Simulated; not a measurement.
# Optical response of K2S, part 2 of 2

Aim: the dielectric function of K2S, and the optical constants that follow from it.

DFT, PBE, plane-wave PAW, default files, scalar-relativistic, independent-particle optical response without local fields.

So far, electronic dielectric constant ε∞, mean over x, y and z (by symmetry where fewer were run): step 3 (spectrum) 3.50.

## 4. Static response with local fields

Perturbation theory gives the static response with local fields and the functional's kernel, and it needs no empty bands.

This step: DFT, PBE, plane-wave PAW, default files, scalar-relativistic, static field response by perturbation theory with local fields.

input.yaml reads:

```yaml
crystal:
  lattice:
    - [0.0, 3.6955, 3.6955]
    - [3.6955, 0.0, 3.6955]
    - [3.6955, 3.6955, 0.0]
  atoms:
    - { symbol: K, position: [0.75, 0.75, 0.75] }
    - { symbol: K, position: [0.25, 0.25, 0.25] }
    - { symbol: S, position: [0.0, 0.0, 0.0] }
kpoints:
  mp_grid: { grid: [5, 5, 5] }
scf:
  occupations: { method: fixed }
hamiltonian:
  xc: pbe
  pseudopotentials: { kind: paw }
dielectric: {}
```

Run with:

```sh
dft run input.yaml --threads 4 --pin off --max-ram 8192MiB --backend cpu --events-out ev --progress --plain --runs-dir out
```

Numbers of over 12 decimals in the logs are rounded to 6 here.

Output:

```text
[...]
Crystal: 3 atoms, lattice volume = 100.937 Å³
Basis set: ecut = 420 eV, 1989 PW (Γ), exchange–correlation on 72×72×72 points (8 copies of the dense FFT grid, shifted against one another)
Bands: 16, of which v1, the nominal top of the filled ones, is band 12 counted from 1 (11 counted from 0)
Symmetry: 48 space group operations
k-points: 18 of 125 (irreducible under 8 space group operations, time reversal used)
[...]
SCF iter   1: F=—  HF=-3980.854949 eV  |F-HF|=—  |Δ(HF+E_count)|=         —  Δρ=5.84e-4  dr2=7.61e-4  ethr=1.77e-3  ⟨swp⟩=4.8  Hψ=1317  notcnv=0  defer=32
[...]
SCF iter   8: F=-3980.854333 eV  HF=-3980.854333 eV  |F-HF|=1.64e-11  |Δ(HF+E_count)|=  5.91e-11  Δρ=1.26e-7  dr2=2.64e-11  ethr=1.00e-12  ⟨swp⟩=5.2  Hψ=1162  notcnv=0
SCF 1 converged in 8 iterations: F = -3980.854333 eV  dr2 = 2.64e-11
[...]
DFPT response loops at Γ: preconditioner auto → none (the input reference at scf.mixing.eps_inf says where Resta's filter doesn't serve); β = 0.50; Broyden in place of MSR1
── the response to a field inside a basis, on 6×6×6 k-points: an SCF that follows is theirs, and a resumed run solves both again ──
Bands: 13, of which v1, the nominal top of the filled ones, is band 12 counted from 1 (11 counted from 0)
k-points: 28 of 216 (irreducible under 12 space group operations)
[...]
Eigensolver: Dense (28 Hₖ)
SCF iter   1: F=—  HF=-3980.851301 eV  |F-HF|=—  |Δ(HF+E_count)|=         —  Δρ=3.98e-5  dr2=3.42e-7  ethr=1.00e-1
[...]
SCF iter   2: F=-3980.851302 eV  HF=-3980.851302 eV  |F-HF|=2.84e-7  |Δ(HF+E_count)|=   8.09e-7  Δρ=1.98e-5  dr2=7.44e-8  ethr=1.43e-9
SCF 1 converged in 2 iterations: F = -3980.851302 eV  dr2 = 7.44e-8
[...]
SCF converged after 8 iterations
Free energy (F): -3980.854333 eV
[...]
Internal energy: -3980.854333 eV  (E = F + TS)
E sigma→0 (E₀):  -3980.854333 eV
Fermi energy:    2.640735 eV
[...]
--- Band table (eV; the first three rows and the last of 18) ---
  k-point 0: bands = [... 8 lower, -6.9670, 2.4486, 2.4486, 2.4486, 5.0464, 8.1154, 8.1154, 10.1314]
  k-point 1: bands = [... 8 lower, -6.8931, 2.2262, 2.4940, 2.4940, 5.7902, 8.1808, 8.1808, 9.4049]
  k-point 2: bands = [... 8 lower, -6.7823, 2.0481, 2.5680, 2.5680, 6.9743, 8.1661, 8.4094, 8.4094]
  k-point 17: bands = [... 8 lower, -6.7293, 2.1430, 2.4006, 2.6234, 6.4815, 8.4065, 8.4339, 9.0821]
--- Dielectric response (ions clamped): 3 representative field directions + reference, inside a basis on a mesh of 216 k-points (Σ response iterations 12) ---
  ε∞ (high-frequency dielectric tensor):
        3.099081    -0.000000     0.000000
       -0.000000     3.099081    -0.000000
        0.000000    -0.000000     3.099081
  Born effective charges Z* (e; rows j = field, columns β = displacement):
    site 0:
         0.97205   -0.00000    0.00000
        -0.00000    0.97205   -0.00000
         0.00000    0.00000    0.97205
    site 1:
         0.97205   -0.00000    0.00000
        -0.00000    0.97205   -0.00000
         0.00000    0.00000    0.97205
    site 2:
        -1.94410    0.00000   -0.00000
         0.00000   -1.94410    0.00000
        -0.00000   -0.00000   -1.94410
  Z* charge neutrality: 7.105e-4 e pre-enforcement
  solved inside a basis spanned on kpoints, on 6×6×6 k-points, its susceptibility summed on 10×10×10: ε∞ is read to err by 6.7e-3, Z* by 9.8e-3 e (field_mesh: kpoints solves on kpoints); Z* is corrected for what the basis lacks
```

Run time: 10 s. Hardware: 4 threads of Arm Neoverse V1, shared host; peak memory 0.48 GiB; 38 s of CPU time.

This step gave:

| Item | Value |
| --- | --- |
| electronic dielectric constant ε∞, mean over x, y and z (by symmetry where fewer were run) | 3.099 |

ε∞ with local fields:

```
3.10 0.00 0.00
0.00 3.10 0.00
0.00 0.00 3.10
```

Diagonal elements. Born, by row:

```csv
atom,Z*xx (e),Z*yy (e),Z*zz (e)
K1,0.972,0.972,0.972
K2,0.972,0.972,0.972
S3,-1.944,-1.944,-1.944
```

Mean Born charges are K +0.97 and S -1.94, against formal valences of +1 and -2. They lie near the ionic values.

## 5. Results

```
gap on the path                                                                                                                                     : 2.40 eV
least direct gap on the path                                                                                                                        : 2.60 eV
electronic dielectric constant ε∞, mean over x, y and z (by symmetry where fewer were run) (independent particles)                                  : 3.50
absorption onset, first axis (α over 10⁴ cm⁻¹, or the direct gap if that lies higher)                                                               : 2.60 eV
main peak of Im epsilon, first axis                                                                                                                 : 5.51 eV
centre of weight of the strongest loss peak in the window, first axis                                                                               : 9.77 eV
photocurrent from vertical transitions in a film 500 nm thick on a perfect mirror (two passes), AM1.5G, no front reflection, all carriers collected : 4.90 mA/cm²
electronic dielectric constant ε∞, mean over x, y and z (by symmetry where fewer were run) (static response with local fields)                      : 3.10
```

What this shows: At this level (PBE, independent particles) K2S has ε∞ = 3.50 (3.10 with local fields) and n = 1.89 at 1550 nm; absorption sets in near 2.6 eV, and Im ε peaks at 5.5 eV. The gap is indirect (2.40 eV), so absorption without phonons can begin only at the direct gap of 2.60 eV. Absorption passes 10⁴ cm⁻¹ from the direct gap on, 2.60 eV, inside the visible range. The strongest loss structure up to 22 eV has its centre of weight at 9.8 eV; a free-electron gas of the 18.3 electrons in the f-sum would put its plasmon at 15.8 eV. Distinct maxima of Im ε, read by a parabola through the highest points, lie at 4.29 eV (5.8), 5.51 eV (7.3), 8.53 eV (4.4) and 20.87 eV (2.6). The f-sum over the summed bands holds 18.3 of the cell's 24 electrons outside the frozen cores, 16 of which lie in bands more than 12 eV below the Fermi level, whose transitions come at higher energies. Up to 22 eV the strength has a mean oscillator energy of 8.7 eV, well above the main peak, so higher transitions carry much of it. A film 1 µm thick would pass 76 % of daylight and look yellow in transmission (x = 0.415, y = 0.504). A larger true gap would move the edge to shorter wavelengths and change the colour. With local fields and the functional's kernel the static response is 3.10 against 3.50 for independent particles (-12 %). In the base spectrum excitons and phonon-assisted transitions are missing, and so are local fields; PBE gaps are as a rule too small, which pulls the onset down and ε∞ up. In the base run ε includes the program's bounded estimate of what the bands above those summed add.

[Logs are printed without paths, hosts, clocks, repeated set-up lines and the standing remarks that a program may print on its own settings, such as how far it seeks lower states.]

[Hosts, paths, dates, database ids (printed as entryN), source tags and the programs' standing remarks are cut or masked in the printed files.]
